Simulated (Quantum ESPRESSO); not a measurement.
# Angle-resolved view of monolayer TiSeS, part 7 of 8

Aim: the bands that angle-resolved photoemission would see on monolayer TiSeS, and the vacuum level.

Quantum ESPRESSO 7.5; DFT, PBEsol, plane waves, ultrasoft GBRV pseudopotentials, scalar-relativistic.

So far. Step 2 (The crystal that the slab is cut from): The run ends at a pressure of -2.86 GPa, with forces up to 0.17 eV/Å. Step 6 (Projected DOS and spectra): At the Fermi level the DOS is 0.89 states/eV a cell, and on the broadened curves Ti 3d holds 67 % of the total there.

## (8) Without the dipole correction: self-consistent run

Leaving out the dipole correction shows the spurious field between unlike faces.

Contents of scf.in:

```
&control
  calculation = 'scf'
  prefix = 'pes'
  outdir = './tmp'
  pseudo_dir = './pp'
  tprnfor = .true.
/
&system
  ibrav = 0
  nat = 3
  ntyp = 3
  ecutwfc = 40.0
  ecutrho = 200.0
  occupations = 'smearing'
  nbnd = 20
  smearing = 'fd'
  degauss = 0.00367
/
&electrons
  conv_thr = 1.8e-08
  mixing_beta = 0.3
  electron_maxstep = 120
  mixing_mode = 'local-TF'
/
ATOMIC_SPECIES
Se 78.9710 se_pbesol_v1.uspp.F.UPF
Ti 47.8670 ti_pbesol_v1.4.uspp.F.UPF
S 32.0600 s_pbesol_v1.4.uspp.F.UPF
CELL_PARAMETERS angstrom
 3.364245510 -0.000000010 0.000000000
 -1.682122770 2.913522140 0.000000000
 0.000000000 0.000000000 17.920309110
ATOMIC_POSITIONS crystal
Se 0.666666660 0.333333330 0.583888890
Ti 0.333333340 0.666666670 0.492519770
S -0.000000000 0.000000000 0.416334880
K_POINTS automatic
12 12 1 0 0 0
```

Launch:

```sh
> OMP_NUM_THREADS=1 mpirun -n 4 pw.x -nk 4 -in scf.in > scf.out
```

Log:

```text
[banner, memory and clock lines left out]
Program PWSCF v.7.5 starts

          URL

     Message from routine setup:
     using ibrav=0 with symmetry is DISCOURAGED, use correct ibrav instead

     G-vector sticks info

     bravais-lattice index     =            0
     lattice parameter (alat)  =       6.3575  a.u.
     unit-cell volume          =    1185.3541 (a.u.)^3
     number of atoms/cell      =            3
     number of atomic types    =            3
     number of electrons       =        24.00
     number of Kohn-Sham states=           20
     kinetic-energy cutoff     =      40.0000  Ry
     charge density cutoff     =     200.0000  Ry
     scf convergence threshold =      1.8E-08
     mixing beta               =       0.3000
     number of iterations used =            8  local-TF  mixing
     Exchange-correlation= SLA  PW   PSX  PSC
                           (   1   4  10   8   0   0   0)

     celldm(1)=   6.357503  celldm(2)=   0.000000  celldm(3)=   0.000000
     celldm(4)=   0.000000  celldm(5)=   0.000000  celldm(6)=   0.000000

     crystal axes: (cart. coord. in units of alat)
               a(1) = (   1.000000  -0.000000   0.000000 )
               a(2) = (  -0.500000   0.866025   0.000000 )
               a(3) = (   0.000000   0.000000   5.326695 )

     reciprocal axes: (cart. coord. in units 2 pi/alat)
               b(1) = (  1.000000  0.577350 -0.000000 )
               b(2) = (  0.000000  1.154701 -0.000000 )
               b(3) = ( -0.000000 -0.000000  0.187734 )

     PseudoPot. # 1 for Se read from file:
     ./pp/se_pbesol_v1.uspp.F.UPF
     Pseudo is Ultrasoft + core correction, Zval =  6.0
     Generated by new atomic code, or converted to UPF format
     Using radial grid of  877 points,  6 beta functions with:
                l(1) =   0
                l(2) =   0
                l(3) =   1
                l(4) =   1
                l(5) =   2
                l(6) =   2
     Q(r) pseudized with  8 coefficients,  rinner =    1.300   1.300   1.300
                                                       1.300   1.300

     PseudoPot. # 2 for Ti read from file:
     ./pp/ti_pbesol_v1.4.uspp.F.UPF
     Pseudo is Ultrasoft + core correction, Zval = 12.0
     Generated by new atomic code, or converted to UPF format
     Using radial grid of  851 points,  6 beta functions with:
                l(1) =   0
                l(2) =   0
                l(3) =   1
                l(4) =   1
                l(5) =   2
                l(6) =   2
     Q(r) pseudized with  6 coefficients,  rinner =    1.000   1.000   1.000
                                                       1.000   1.000

     PseudoPot. # 3 for S  read from file:
     ./pp/s_pbesol_v1.4.uspp.F.UPF
     Pseudo is Ultrasoft + core correction, Zval =  6.0
     Generated by new atomic code, or converted to UPF format
     Using radial grid of  907 points,  6 beta functions with:
                l(1) =   0
                l(2) =   0
                l(3) =   1
                l(4) =   1
                l(5) =   2
                l(6) =   2
     Q(r) pseudized with  8 coefficients,  rinner =    1.300   1.300   1.300
                                                       1.300   1.300

     atomic species   valence    mass     pseudopotential
     Se                6.00    78.97100     Se( 1.00)
     Ti               12.00    47.86700     Ti( 1.00)
     S                 6.00    32.06000     S ( 1.00)

      6 Sym. Ops. (no inversion) found

   Cartesian axes

     site n.     atom                  positions (alat units)
         1        Se     tau(   1) = (   0.5000000   0.2886751   3.1101979  )
         2        Ti     tau(   2) = (   0.0000000   0.5773503   2.6235025  )
         3        S      tau(   3) = (   0.0000000   0.0000000   2.2176888  )

     number of k points=    19  Fermi-Dirac smearing, width (Ry)=  0.0037
                       cart. coord. in units 2pi/alat
        k(    1) = (   0.0000000   0.0000000   0.0000000), wk =   0.0138889
        k(    2) = (   0.0000000   0.0962250   0.0000000), wk =   0.0833333
        k(    3) = (   0.0000000   0.1924501   0.0000000), wk =   0.0833333
        k(    4) = (   0.0000000   0.2886751   0.0000000), wk =   0.0833333
        k(    5) = (   0.0000000   0.3849002   0.0000000), wk =   0.0833333
        k(    6) = (   0.0000000   0.4811252   0.0000000), wk =   0.0833333
        k(    7) = (  -0.0000000  -0.5773503   0.0000000), wk =   0.0416667
        k(    8) = (   0.0833333   0.1443376   0.0000000), wk =   0.0833333
        k(    9) = (   0.0833333   0.2405626   0.0000000), wk =   0.1666667
        k(   10) = (   0.0833333   0.3367877   0.0000000), wk =   0.1666667
        k(   11) = (   0.0833333   0.4330127   0.0000000), wk =   0.1666667
        k(   12) = (   0.0833333   0.5292377   0.0000000), wk =   0.1666667
        k(   13) = (   0.1666667   0.2886751   0.0000000), wk =   0.0833333
        k(   14) = (   0.1666667   0.3849002   0.0000000), wk =   0.1666667
        k(   15) = (   0.1666667   0.4811252   0.0000000), wk =   0.1666667
        k(   16) = (   0.1666667   0.5773503   0.0000000), wk =   0.0833333
        k(   17) = (   0.2500000   0.4330127   0.0000000), wk =   0.0833333
        k(   18) = (   0.2500000   0.5292377   0.0000000), wk =   0.1666667
        k(   19) = (   0.3333333   0.5773503   0.0000000), wk =   0.0277778

     Dense  grid:    56667 G-vectors     FFT dimensions: (  30,  30, 160)

     Smooth grid:    40403 G-vectors     FFT dimensions: (  25,  25, 144)

     Check: negative core charge=   -0.000001

     Initial potential from superposition of free atoms

     starting charge      22.9999, renormalised to      24.0000

     negative rho (up, down):  3.624E-03 0.000E+00
     Starting wfcs are   18 randomized atomic wfcs +    2 random wfcs

     per-process dynamical memory:    51.5 Mb

     Self-consistent Calculation

     iteration #  1     ecut=    40.00 Ry     beta= 0.30
     Davidson diagonalization with overlap
     ethr =  1.00E-02,  avg # of iterations =  5.6

     negative rho (up, down):  2.284E-03 0.000E+00

     total energy              =    -186.78829386 Ry
     estimated scf accuracy    <       0.46320113 Ry

     iteration #  2     ecut=    40.00 Ry     beta= 0.30
     Davidson diagonalization with overlap
     ethr =  1.93E-03,  avg # of iterations =  1.0

     negative rho (up, down):  1.290E-03 0.000E+00

     total energy              =    -186.71101837 Ry
     estimated scf accuracy    <       0.27944162 Ry

     iteration #  3     ecut=    40.00 Ry     beta= 0.30
     Davidson diagonalization with overlap
[...]
Davidson diagonalization with overlap
     ethr =  8.28E-06,  avg # of iterations =  6.2

     negative rho (up, down):  4.076E-03 0.000E+00

     total energy              =    -186.73095647 Ry
     estimated scf accuracy    <       0.00098969 Ry

     iteration #  9     ecut=    40.00 Ry     beta= 0.30
     Davidson diagonalization with overlap
     ethr =  4.12E-06,  avg # of iterations =  5.9

     negative rho (up, down):  6.354E-03 0.000E+00

     total energy              =    -186.73083101 Ry
     estimated scf accuracy    <       0.00062554 Ry

     iteration # 10     ecut=    40.00 Ry     beta= 0.30
     Davidson diagonalization with overlap
     ethr =  2.61E-06,  avg # of iterations =  5.9

     negative rho (up, down):  3.393E-03 0.000E+00

     total energy              =    -186.73095013 Ry
     estimated scf accuracy    <       0.00009412 Ry

     iteration # 11     ecut=    40.00 Ry     beta= 0.30
     Davidson diagonalization with overlap
     ethr =  3.92E-07,  avg # of iterations =  6.5

     negative rho (up, down):  3.619E-03 0.000E+00

     total energy              =    -186.73096040 Ry
     estimated scf accuracy    <       0.00003487 Ry

     iteration # 12     ecut=    40.00 Ry     beta= 0.30
     Davidson diagonalization with overlap
     ethr =  1.45E-07,  avg # of iterations =  1.3

     negative rho (up, down):  3.504E-03 0.000E+00

     total energy              =    -186.73096140 Ry
     estimated scf accuracy    <       0.00000734 Ry

     iteration # 13     ecut=    40.00 Ry     beta= 0.30
     Davidson diagonalization with overlap
     ethr =  3.06E-08,  avg # of iterations =  4.2

     negative rho (up, down):  3.528E-03 0.000E+00

     total energy              =    -186.73096345 Ry
     estimated scf accuracy    <       0.00000174 Ry

     iteration # 14     ecut=    40.00 Ry     beta= 0.30
     Davidson diagonalization with overlap
     ethr =  7.26E-09,  avg # of iterations =  2.3

     negative rho (up, down):  3.522E-03 0.000E+00

     total energy              =    -186.73096410 Ry
     estimated scf accuracy    <       0.00000058 Ry

     iteration # 15     ecut=    40.00 Ry     beta= 0.30
     Davidson diagonalization with overlap
     ethr =  2.43E-09,  avg # of iterations =  1.6

     negative rho (up, down):  3.536E-03 0.000E+00

     total energy              =    -186.73096408 Ry
     estimated scf accuracy    <       0.00000017 Ry

     iteration # 16     ecut=    40.00 Ry     beta= 0.30
     Davidson diagonalization with overlap
     ethr =  7.17E-10,  avg # of iterations =  2.0

     negative rho (up, down):  3.529E-03 0.000E+00

     total energy              =    -186.73096412 Ry
     estimated scf accuracy    <       0.00000002 Ry

     iteration # 17     ecut=    40.00 Ry     beta= 0.30
     Davidson diagonalization with overlap
     ethr =  9.52E-11,  avg # of iterations =  3.1

     negative rho (up, down):  3.521E-03 0.000E+00

     End of self-consistent calculation

          k = 0.0000 0.0000 0.0000 (  5049 PWs)   bands (ev):

   -58.0078 -34.3659 -34.3194 -34.3194 -14.7797 -13.6705  -5.7383  -3.3780
    -3.3780  -2.5996  -0.2785  -0.2785  -0.1837  -0.1837   0.1430   3.0215
     3.0215   3.6762   4.1425   4.6546

          k = 0.0000 0.0962 0.0000 (  5081 PWs)   bands (ev):

   -58.0068 -34.3637 -34.3299 -34.3218 -14.6914 -13.6311  -5.6364  -3.7348
    -3.3573  -2.3350  -1.1343  -0.8002  -0.1120   0.3088   0.4623   2.6345
     2.9413   3.8161   4.2726   4.8253

          k = 0.0000 0.1925 0.0000 (  5109 PWs)   bands (ev):

   -58.0040 -34.3604 -34.3559 -34.3282 -14.4378 -13.5201  -5.3463  -4.3002
    -3.3180  -2.4791  -1.9922  -1.2879  -0.2496   0.6957   0.7168   2.1480
     2.8069   4.1971   4.6407   5.2411

          k = 0.0000 0.2887 0.0000 (  5095 PWs)   bands (ev):

   -58.0002 -34.3979 -34.3491 -34.3371 -14.0566 -13.3591  -4.9839  -4.7735
    -3.7142  -3.3162  -2.1057  -1.6143  -0.4989   0.8619   0.8621   2.1922
     2.7739   4.7885   5.1831   5.8068

          k = 0.0000 0.3849 0.0000 (  5065 PWs)   bands (ev):

   -57.9963 -34.4365 -34.3459 -34.3409 -13.6240 -13.1810  -5.4248  -4.8174
    -4.2573  -3.3821  -2.4870  -1.7602  -0.7200   0.8807   1.0425   2.6236
     2.8360   5.3243   5.7221   6.2639

          k = 0.0000 0.4811 0.0000 (  5061 PWs)   bands (ev):

   -57.9936 -34.4646 -34.3523 -34.3348 -13.2783 -13.0172  -6.0652  -5.1524
    -3.9399  -3.4673  -2.8206  -1.7956  -0.8485   0.8698   1.2111   2.9026
     3.0582   5.1197   5.6432   6.6796

          k =-0.0000-0.5774 0.0000 (  5062 PWs)   bands (ev):

   -57.9925 -34.4749 -34.3547 -34.3326 -13.1601 -12.9306  -6.3450  -5.2357
    -3.8460  -3.5043  -2.8972  -1.7986  -0.8951   0.8670   1.2758   2.9278
     3.2133   5.0976   5.3525   6.6555

          k = 0.0833 0.1443 0.0000 (  5095 PWs)   bands (ev):

   -58.0049 -34.3598 -34.3488 -34.3267 -14.5203 -13.5559  -5.4395  -4.1407
    -3.3509  -2.1712  -1.8925  -1.3351  -0.0653   0.5003   0.7141   2.3338
     2.7124   4.0751   4.5229   5.1150

          k = 0.0833 0.2406 0.0000 (  5096 PWs)   bands (ev):

[...]
2.5466   4.5608   4.9915   5.6008

          k = 0.0833 0.3368 0.0000 (  5070 PWs)   bands (ev):

[...]
2.7396   5.2430   5.5591   6.2222

          k = 0.0833 0.4330 0.0000 (  5061 PWs)   bands (ev):

[...]
3.0259   5.4903   6.1985   6.3269

          k = 0.0833 0.5292 0.0000 (  5051 PWs)   bands (ev):

[...]
3.1781   5.3902   5.7116   7.0112

          k = 0.1667 0.2887 0.0000 (  5061 PWs)   bands (ev):

[...]
2.6648   5.1498   5.5188   6.1490

          k = 0.1667 0.3849 0.0000 (  5058 PWs)   bands (ev):

[...]
2.9895   5.8589   6.0318   6.7968

          k = 0.1667 0.4811 0.0000 (  5044 PWs)   bands (ev):

[...]
3.1210   5.8668   6.4620   6.9687

          k = 0.1667 0.5774 0.0000 (  5026 PWs)   bands (ev):

   -57.9916 -34.4614 -34.3793 -34.3307 -13.0437 -12.8936  -6.0199  -5.1837
    -3.9697  -3.6805  -3.1264  -2.9537  -0.0797   0.9154   1.0827   2.2900
     3.0914   5.9387   6.1085   7.5564

          k = 0.2500 0.4330 0.0000 (  5046 PWs)   bands (ev):

   -57.9925 -34.4451 -34.3849 -34.3326 -13.1328 -12.9932  -5.4580  -5.1598
    -4.0899  -3.7674  -3.4352  -2.7930   0.2328   0.6351   1.0987   2.0101
     3.0905   6.2292   6.5021   7.0839

          k = 0.2500 0.5292 0.0000 (  5025 PWs)   bands (ev):

   -57.9911 -34.4464 -34.4008 -34.3297 -12.9682 -12.8795  -5.6170  -5.1762
    -4.4401  -3.7363  -3.4060  -3.0975   0.3149   0.7801   0.9943   2.1786
     2.9329   6.2538   6.6425   7.2014

          k = 0.3333 0.5774 0.0000 (  5022 PWs)   bands (ev):

   -57.9906 -34.4299 -34.4236 -34.3286 -12.9172 -12.8293  -5.3105  -5.0716
    -5.0593  -3.7615  -3.3836  -3.2373   0.5489   0.7737   0.8238   2.3897
     2.6520   6.2895   6.9438   7.2190

     the Fermi energy is    -0.8385 ev

!    total energy              =    -186.73096412 Ry
     estimated scf accuracy    <       0.00000001 Ry
     smearing contrib. (-TS)   =      -0.00059550 Ry
     internal energy E=F+TS    =    -186.73036862 Ry

     The total energy is F=E-TS. E is the sum of the following terms:
     one-electron contribution =    -743.11163515 Ry
     hartree contribution      =     372.09532226 Ry
     xc contribution           =     -55.69430563 Ry
     ewald contribution        =     239.98024990 Ry

     convergence has been achieved in  17 iterations

     negative rho (up, down):  3.521E-03 0.000E+00

     Forces acting on atoms (cartesian axes, Ry/au):

     atom    1 type  1   force =    -0.00000000   -0.00000000    0.00293000
     atom    2 type  2   force =     0.00000000    0.00000000   -0.00119757
     atom    3 type  3   force =     0.00000000    0.00000000   -0.00173243

     Total force =     0.003608     Total SCF correction =     0.000296

     XML data file, charge density, pseudopotentials, collected wavefunctions

                                        0.00s GPU  (     462 calls)
```

The job ended after 20 s (4 MPI ranks of Intel Xeon Platinum 8488C (Sapphire Rapids), shared host; 80 s of CPU time).

Residual by cycle:

cycle, log10 residual and a bar from the least value:
```
        1        0.8 ##############################
        2        0.6 #############################
        4       -0.8 ########################
        5       -1.1 #######################
        7       -1.6 #####################
        8       -1.9 ####################
       10       -2.9 ################
       11       -3.3 ##############
       13       -4.6 #########
       14       -5.1 #######
       16       -6.6 #
       17       -6.9
```

The run finished; it serves as a test, and its numbers are not taken as the result.

## (9) Without the dipole correction: planar potential

pp.x writes the bare plus Hartree potential and average.x takes its planar mean, whose flat part in the vacuum is the vacuum level.

Contents of pp.in:

```
&inputpp
  prefix = 'pes'
  outdir = './tmp'
  filplot = 'v.dat'
  plot_num = 11
/
```

Contents of average.in:

```
1
v.dat
1.0
400
3
3.779
```

Launch:

```sh
> OMP_NUM_THREADS=1 pp.x -in pp.in > pp.out
> OMP_NUM_THREADS=1 average.x < average.in > average.out
```

Log:

```text
[banner, memory and clock lines left out]
Program POST-PROC v.7.5 starts

          URL

     ./tmp/pes.save/

     IMPORTANT: XC functional enforced from input :
     Exchange-correlation= PBESOL
                           (   1   4  10   8   0   0   0)
     Any further DFT definition will be discarded
     Please, verify this is what you really want

     G-vector sticks info

     Check: negative core charge=   -0.000001

     negative rho (up, down):  3.521E-03 0.000E+00

     Calling punch_plot, plot_num =  11
     Writing data to file  v.dat
     Message from routine chdens:
     namelist plot not found or invalid, exiting
```

The job ended after 3.5 s (1 MPI rank).

The run finished; it serves as a test, and its numbers are not taken as the result.

[end of part 7 of 8]

[Logs are printed without paths, hosts, clocks, repeated set-up lines and the standing remarks that a program may print on its own settings, such as how far it seeks lower states.]

[Hosts, paths, dates, database ids (printed as entryN), source tags and the programs' standing remarks are cut or masked in the printed files.]

[Maps of the electrostatic potential energy from the unnamed code leave out the sawtooth potential of an applied field or a dipole correction, so their vacuum need not be flat; work functions include it.]
